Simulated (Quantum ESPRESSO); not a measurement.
# Bands by layer and vacuum level of monolayer T-ZrS2, strain +2 %

Aim: the bands that angle-resolved photoemission would see on monolayer T-ZrS2, strain +2 %, and the vacuum level.

Calculated with Quantum ESPRESSO 7.5; DFT, PBEsol, plane waves, ultrasoft GBRV pseudopotentials, scalar-relativistic.

## (1) Starting point

The cell holds 3 atoms: 2 S and 1 Zr. Its edges and angles: a = 3.703 Å, b = 3.703 Å, c = 17.916 Å, α = 90.0°, β = 90.0°, γ = 120.0°. It derives from ZrS2. How the cell was made: sheets cut from a layered crystal; 1 sheet; biaxial strain (%): 2. Regions: L1, 1 atom (1 S); L2, 1 atom (1 Zr); L3, 1 atom (1 S). Vacuum lies along c.

## (2) Relaxing the atoms

The cut or typed positions aren't at rest, and spectra shift with geometry, so the relaxation comes first. A dispersion term is on.

Input file relax.in:

```
&control
  calculation = 'relax'
  prefix = 'pes'
  outdir = './tmp'
  pseudo_dir = './pp'
  tprnfor = .true.
  nstep = 45
  forc_conv_thr = 0.00117
/
&system
  ibrav = 0
  nat = 3
  ntyp = 2
  ecutwfc = 40.0
  ecutrho = 200.0
  occupations = 'smearing'
  nbnd = 20
  smearing = 'fd'
  degauss = 0.00147
  vdw_corr = 'dft-d3'
  dftd3_version = 4
/
&electrons
  conv_thr = 1.8e-08
  mixing_beta = 0.3
  electron_maxstep = 120
  mixing_mode = 'local-TF'
/
&ions
/
ATOMIC_SPECIES
S 32.0600 s_pbesol_v1.4.uspp.F.UPF
Zr 91.2240 zr_pbesol_v1.uspp.F.UPF
CELL_PARAMETERS angstrom
 3.702599022 0.000000000 0.000000000
 -1.851299510 3.206544813 0.000000000
 0.000000000 0.000000000 17.915640000
ATOMIC_POSITIONS crystal
S 0.333333333 0.666666667 0.581371360
Zr 0.000000000 0.000000000 0.500000000
S 0.666666667 0.333333333 0.418628640
K_POINTS automatic
6 6 1 0 0 0
```

Started as:

```
$ OMP_NUM_THREADS=1 mpirun -n 4 pw.x -nk 4 -in relax.in > relax.out
```

What it wrote:

```text
Program PWSCF v.7.5 starts

     This program is part of the open-source Quantum ESPRESSO suite
     for quantum simulation of materials; please cite
         "P. Giannozzi et al., J. Phys.:Condens. Matter 21 395502 (2009);
         "P. Giannozzi et al., J. Phys.:Condens. Matter 29 465901 (2017);
         "P. Giannozzi et al., J. Chem. Phys. 152 154105 (2020);
          URL
     in publications or presentations arising from this work. More details at

     Parallel version (MPI & OpenMP), running on       4 processor cores
     Number of MPI processes:                 4
     Threads/MPI process:                     1

     MPI processes distributed on     1 nodes
     96916 MiB available memory on the printing compute node when the environment starts

     Current dimensions of program PWSCF are:
     Max number of different atomic species (ntypx) = 10
     Max number of k-points (npk) =  40000
     Max angular momentum in pseudopotentials (lmaxx) =  4
     Message from routine setup:
     using ibrav=0 with symmetry is DISCOURAGED, use correct ibrav instead

     K-points division:     npool     =       4
     Subspace diagonalization in iterative solution of the eigenvalue problem:
     a serial algorithm will be used

     G-vector sticks info
     --------------------
     sticks:   dense  smooth     PW     G-vecs:    dense   smooth      PW
     Sum         673     547    163                68553    49043    8121

     Using Slab Decomposition

     bravais-lattice index     =            0
     lattice parameter (alat)  =       6.9969  a.u.
     unit-cell volume          =    1435.3999 (a.u.)^3
     number of atoms/cell      =            3
     number of atomic types    =            2
     number of electrons       =        24.00
     number of Kohn-Sham states=           20
     kinetic-energy cutoff     =      40.0000  Ry
     charge density cutoff     =     200.0000  Ry
     scf convergence threshold =      1.8E-08
     mixing beta               =       0.3000
     number of iterations used =            8  local-TF  mixing
     energy convergence thresh.=      1.0E-04
     force convergence thresh. =      1.2E-03
     Exchange-correlation= SLA  PW   PSX  PSC
                           (   1   4  10   8   0   0   0)
     nstep                     =           45

     celldm(1)=   6.996898  celldm(2)=   0.000000  celldm(3)=   0.000000
     celldm(4)=   0.000000  celldm(5)=   0.000000  celldm(6)=   0.000000

     crystal axes: (cart. coord. in units of alat)
               a(1) = (   1.000000   0.000000   0.000000 )
               a(2) = (  -0.500000   0.866025   0.000000 )
               a(3) = (   0.000000   0.000000   4.838666 )

     reciprocal axes: (cart. coord. in units 2 pi/alat)
               b(1) = (  1.000000  0.577350 -0.000000 )
               b(2) = (  0.000000  1.154701  0.000000 )
               b(3) = (  0.000000 -0.000000  0.206669 )

     PseudoPot. # 1 for S  read from file:
     ./pp/s_pbesol_v1.4.uspp.F.UPF
     Pseudo is Ultrasoft + core correction, Zval =  6.0
     Generated by new atomic code, or converted to UPF format
     Using radial grid of  907 points,  6 beta functions with:
                l(1) =   0
                l(2) =   0
                l(3) =   1
                l(4) =   1
                l(5) =   2
                l(6) =   2
     Q(r) pseudized with  8 coefficients,  rinner =    1.300   1.300   1.300
                                                       1.300   1.300

     PseudoPot. # 2 for Zr read from file:
     ./pp/zr_pbesol_v1.uspp.F.UPF
     Pseudo is Ultrasoft + core correction, Zval = 12.0
     Generated by new atomic code, or converted to UPF format
     Using radial grid of  887 points,  6 beta functions with:
                l(1) =   0
                l(2) =   0
                l(3) =   1
                l(4) =   1
                l(5) =   2
                l(6) =   2
     Q(r) pseudized with  6 coefficients,  rinner =    1.200   1.200   1.200
                                                       1.200   1.200

     atomic species   valence    mass     pseudopotential
     S                 6.00    32.06000     S ( 1.00)
     Zr               12.00    91.22400     Zr( 1.00)

     12 Sym. Ops., with inversion, found

   Cartesian axes

     site n.     atom                  positions (alat units)
         1        S      tau(   1) = (  -0.0000000   0.5773503   2.8130618  )
         2        Zr     tau(   2) = (   0.0000000   0.0000000   2.4193330  )
         3        S      tau(   3) = (   0.5000000   0.2886751   2.0256042  )

     --------------------------------------------
     DFT-D3 Dispersion Correction (3-body terms):
     --------------------------------------------
       Reference C6 values for interpolation:

         atom   Coordination number   C6
         S          0.000           268.01
         S          0.995           261.99
         S          1.990           251.62
         Zr         0.000          3645.44
         Zr         1.935          1137.36
         Zr         3.911           917.38

       Values used:

         atom   Coordination number  R0_AB[au]  C6      C8
         S          3.118            3.128    251.62  12327.26
         Zr         8.984            3.836    917.38 152111.45
         S          3.118            3.128    251.62  12327.26

         Molecular C6 ( Ry / a.u.^6 ) =      3828.54

     number of k points=     7  Fermi-Dirac smearing, width (Ry)=  0.0015
                       cart. coord. in units 2pi/alat
        k(    1) = (   0.0000000   0.0000000   0.0000000), wk =   0.0555556
        k(    2) = (   0.0000000   0.1924501   0.0000000), wk =   0.3333333
        k(    3) = (   0.0000000   0.3849002   0.0000000), wk =   0.3333333
        k(    4) = (   0.0000000  -0.5773503   0.0000000), wk =   0.1666667
        k(    5) = (   0.1666667   0.2886751   0.0000000), wk =   0.3333333
        k(    6) = (   0.1666667   0.4811252   0.0000000), wk =   0.6666667
        k(    7) = (   0.3333333   0.5773503   0.0000000), wk =   0.1111111

     Dense  grid:    68553 G-vectors     FFT dimensions: (  32,  32, 160)

     Smooth grid:    49043 G-vectors     FFT dimensions: (  30,  30, 144)

     Estimated max dynamical RAM per process >     104.85 MB

     Estimated total dynamical RAM >     369.20 MB

     Initial potential from superposition of free atoms

     starting charge      23.9980, renormalised to      24.0000

     negative rho (up, down):  6.123E-02 0.000E+00
     Starting wfcs are   21 randomized atomic wfcs

     total cpu time spent up to now is        2.5 secs

[...]
ewald contribution        =     191.22361657 Ry
     DFT-D3 Dispersion         =      -0.04184850 Ry

     convergence has been achieved in  12 iterations

[...]
Forces acting on atoms (cartesian axes, Ry/au):

     atom    1 type  1   force =     0.00000000    0.00000000   -0.00382612
     atom    2 type  2   force =     0.00000000    0.00000000    0.00000000
     atom    3 type  1   force =     0.00000000    0.00000000    0.00382612

     Total force =     0.005411     Total SCF correction =     0.000026
     Energy error            =      4.9E-04 Ry
     Gradient error          =      3.8E-03 Ry/Bohr

     number of scf cycles    =   4
     number of bfgs steps    =   3

     energy             old  =    -147.5363981977 Ry
     energy             new  =    -147.5368897084 Ry

     CASE: energy            _new < energy            _old

     new trust radius        =       0.0175529946 bohr
     new conv_thr            =       0.0000000006 Ry

ATOMIC_POSITIONS (crystal)
S                0.3333333330        0.6666666670        0.5786362531
Zr               0.0000000000       -0.0000000000        0.5000000000
S                0.6666666670        0.3333333330        0.4213637469

     XML data file
     NEW-OLD atomic charge density approx. for the potential

[...]
per-process dynamical memory:    59.1 Mb

     Self-consistent Calculation

[...]
total energy              =    -147.53695109 Ry
[...]
iteration #  3     ecut=    40.00 Ry     beta= 0.30
     Davidson diagonalization with overlap
     ethr =  1.22E-07,  avg # of iterations =  2.0

[...]
total cpu time spent up to now is       58.6 secs

     total energy              =    -147.53695564 Ry
     estimated scf accuracy    <       0.00000134 Ry

     iteration #  4     ecut=    40.00 Ry     beta= 0.30
     Davidson diagonalization with overlap
     ethr =  5.58E-09,  avg # of iterations =  3.1

     negative rho (up, down):  6.354E-02 0.000E+00

     total cpu time spent up to now is       59.7 secs

     total energy              =    -147.53695588 Ry
     estimated scf accuracy    <       0.00000052 Ry

     iteration #  5     ecut=    40.00 Ry     beta= 0.30
     Davidson diagonalization with overlap
     ethr =  2.16E-09,  avg # of iterations =  2.0

     negative rho (up, down):  6.354E-02 0.000E+00

     total cpu time spent up to now is       60.8 secs

     total energy              =    -147.53695588 Ry
     estimated scf accuracy    <       0.00000017 Ry

     iteration #  6     ecut=    40.00 Ry     beta= 0.30
     Davidson diagonalization with overlap
     ethr =  7.20E-10,  avg # of iterations =  1.9

     negative rho (up, down):  6.355E-02 0.000E+00

     total cpu time spent up to now is       61.9 secs

     total energy              =    -147.53695586 Ry
     estimated scf accuracy    <       0.00000008 Ry

     iteration #  7     ecut=    40.00 Ry     beta= 0.30
     Davidson diagonalization with overlap
     ethr =  3.43E-10,  avg # of iterations =  2.0

     negative rho (up, down):  6.358E-02 0.000E+00

     total cpu time spent up to now is       62.9 secs

     total energy              =    -147.53695583 Ry
     estimated scf accuracy    <       0.00000004 Ry

     iteration #  8     ecut=    40.00 Ry     beta= 0.30
     Davidson diagonalization with overlap
     ethr =  1.82E-10,  avg # of iterations =  2.0

     negative rho (up, down):  6.359E-02 0.000E+00

     total cpu time spent up to now is       63.8 secs

     total energy              =    -147.53695582 Ry
     estimated scf accuracy    <       0.00000002 Ry

     iteration #  9     ecut=    40.00 Ry     beta= 0.30
     Davidson diagonalization with overlap
     ethr =  1.04E-10,  avg # of iterations =  2.0

     negative rho (up, down):  6.359E-02 0.000E+00

     total cpu time spent up to now is       64.8 secs

     total energy              =    -147.53695582 Ry
     estimated scf accuracy    <          2.5E-09 Ry

     iteration # 10     ecut=    40.00 Ry     beta= 0.30
     Davidson diagonalization with overlap
     ethr =  1.05E-11,  avg # of iterations =  2.1

     negative rho (up, down):  6.359E-02 0.000E+00

     total cpu time spent up to now is       65.3 secs

     End of self-consistent calculation

          k = 0.0000 0.0000 0.0000 (  6051 PWs)   bands (ev):

[...]
3.1935   3.3563   3.8183   4.3120

          k = 0.0000 0.1925 0.0000 (  6094 PWs)   bands (ev):

[...]
3.0366   4.0209   4.4811   4.8419

          k = 0.0000 0.3849 0.0000 (  6130 PWs)   bands (ev):

[...]
3.2228   4.5945   5.4162   5.7148

          k = 0.0000-0.5774 0.0000 (  6148 PWs)   bands (ev):

   -50.9406 -29.1545 -29.0024 -28.9596 -13.7158 -13.1967  -6.4404  -4.8915
    -4.6281  -4.3276  -3.2681  -3.1870  -0.9458   1.0810   1.3029   3.5029
     4.1582   4.2220   5.0267   6.3338

          k = 0.1667 0.2887 0.0000 (  6139 PWs)   bands (ev):

   -50.9471 -29.0504 -29.0240 -28.9515 -13.8779 -13.4553  -5.4450  -5.2293
    -4.8422  -4.1806  -3.7073  -2.5704  -0.0881   0.2172   1.2915   2.4304
     2.8637   4.9234   5.2734   5.8253

          k = 0.1667 0.4811 0.0000 (  6148 PWs)   bands (ev):

   -50.9406 -29.1219 -29.0040 -28.9920 -13.5931 -13.3331  -5.9922  -5.2823
    -4.5005  -4.1701  -3.9825  -3.2098  -0.2677   0.8469   1.1752   2.7858
     3.8658   5.2793   5.8248   6.3018

          k = 0.3333 0.5774 0.0000 (  6135 PWs)   bands (ev):

   -50.9384 -29.0764 -29.0764 -28.9965 -13.3939 -13.3939  -5.4279  -5.4279
    -5.3013  -3.9191  -3.9191  -3.6797   0.0398   0.9901   0.9901   3.1344
     3.1344   6.5415   6.8477   6.8477

     the Fermi energy is    -1.5922 ev

!    total energy              =    -147.53695581 Ry
     estimated scf accuracy    <          3.4E-10 Ry
     smearing contrib. (-TS)   =      -0.00000000 Ry
     internal energy E=F+TS    =    -147.53695581 Ry

     The total energy is F=E-TS. E is the sum of the following terms:
     one-electron contribution =    -610.64460617 Ry
     hartree contribution      =     305.51114374 Ry
     xc contribution           =     -34.35386481 Ry
     ewald contribution        =     191.99227101 Ry
     DFT-D3 Dispersion         =      -0.04189959 Ry

     convergence has been achieved in  10 iterations

     negative rho (up, down):  6.359E-02 0.000E+00

     Forces acting on atoms (cartesian axes, Ry/au):

     atom    1 type  1   force =    -0.00000000   -0.00000000    0.00006663
     atom    2 type  2   force =     0.00000000    0.00000000    0.00000000
     atom    3 type  1   force =    -0.00000000   -0.00000000   -0.00006663

     Total force =     0.000094     Total SCF correction =     0.000019
     SCF correction compared to forces is large: reduce conv_thr to get better values
     Energy error            =      6.6E-05 Ry
     Gradient error          =      6.7E-05 Ry/Bohr

     bfgs converged in   5 scf cycles and   4 bfgs steps
     (criteria: energy <  1.0E-04 Ry, force <  1.2E-03 Ry/Bohr)

     End of BFGS Geometry Optimization

     Final energy             =    -147.5369558141 Ry

     File ./tmp/pes.bfgs deleted, as requested
Begin final coordinates

ATOMIC_POSITIONS (crystal)
S                0.3333333330        0.6666666670        0.5786362531
Zr               0.0000000000       -0.0000000000        0.5000000000
S                0.6666666670        0.3333333330        0.4213637469
End final coordinates

     XML data file, charge density, pseudopotentials, collected wavefunctions

     Called by init_run:

     Called by electrons:

     Called by c_bands:

     Called by *egterg:

     Called by h_psi:
                                        0.00s GPU  (     478 calls)

     General routines

     Parallel routines

=------------------------------------------------------------------------------=
   JOB DONE.
=------------------------------------------------------------------------------=
```

It took 66 s on 4 MPI ranks of Intel Xeon Platinum 8488C (Sapphire Rapids), shared host.

The steps of the relaxation:

| step | energy less that of the first step (eV) | largest force (eV/Å) |
| --- | --- | --- |
| 1 | 0.0000 | 0.5145 |
| 2 | -0.0097 | 0.4048 |
| 3 | -0.0178 | 0.2834 |
| 4 | -0.0244 | 0.0984 |
| 5 | -0.0253 | 0.0017 |

The atoms that moved most (Å):

```
atom     dx     dy      dz  length
  S1  0.000  0.000  -0.049   0.049
  S3  0.000  0.000   0.049   0.049
```

The relaxed structure:

```cif
data_structure
_symmetry_space_group_name_H-M 'P 1'
_symmetry_Int_Tables_number 1
_cell_length_a 3.7026
_cell_length_b 3.7026
_cell_length_c 17.9156
_cell_angle_alpha 90.000
_cell_angle_beta 90.000
_cell_angle_gamma 120.000
_cell_volume 212.70
loop_
_atom_site_label
_atom_site_type_symbol
_atom_site_fract_x
_atom_site_fract_y
_atom_site_fract_z
_atom_site_occupancy
S1 S 0.33333 0.66667 0.57864 1
Zr2 Zr 0.00000 0.00000 0.50000 1
S3 S 0.66667 0.33333 0.42136 1
```

This step gave:

| Property | Result |
| --- | --- |
| free energy | -2007.3425 eV |
| Fermi energy | -1.592 eV |
| gap on the k-mesh | 1.274 eV |

The relaxation ends 8.4 meV an atom lower, with a largest force of 0.0017 eV/Å.

[end of part 1 of 4]

[Logs are printed without paths, hosts, clocks, repeated set-up lines and the standing remarks that a program may print on its own settings, such as how far it seeks lower states.]

[Hosts, paths, dates, database ids (printed as entryN), source tags and the programs' standing remarks are cut or masked in the printed files.]

[Maps of the electrostatic potential energy from the unnamed code leave out the sawtooth potential of an applied field or a dipole correction, so their vacuum need not be flat; work functions include it.]
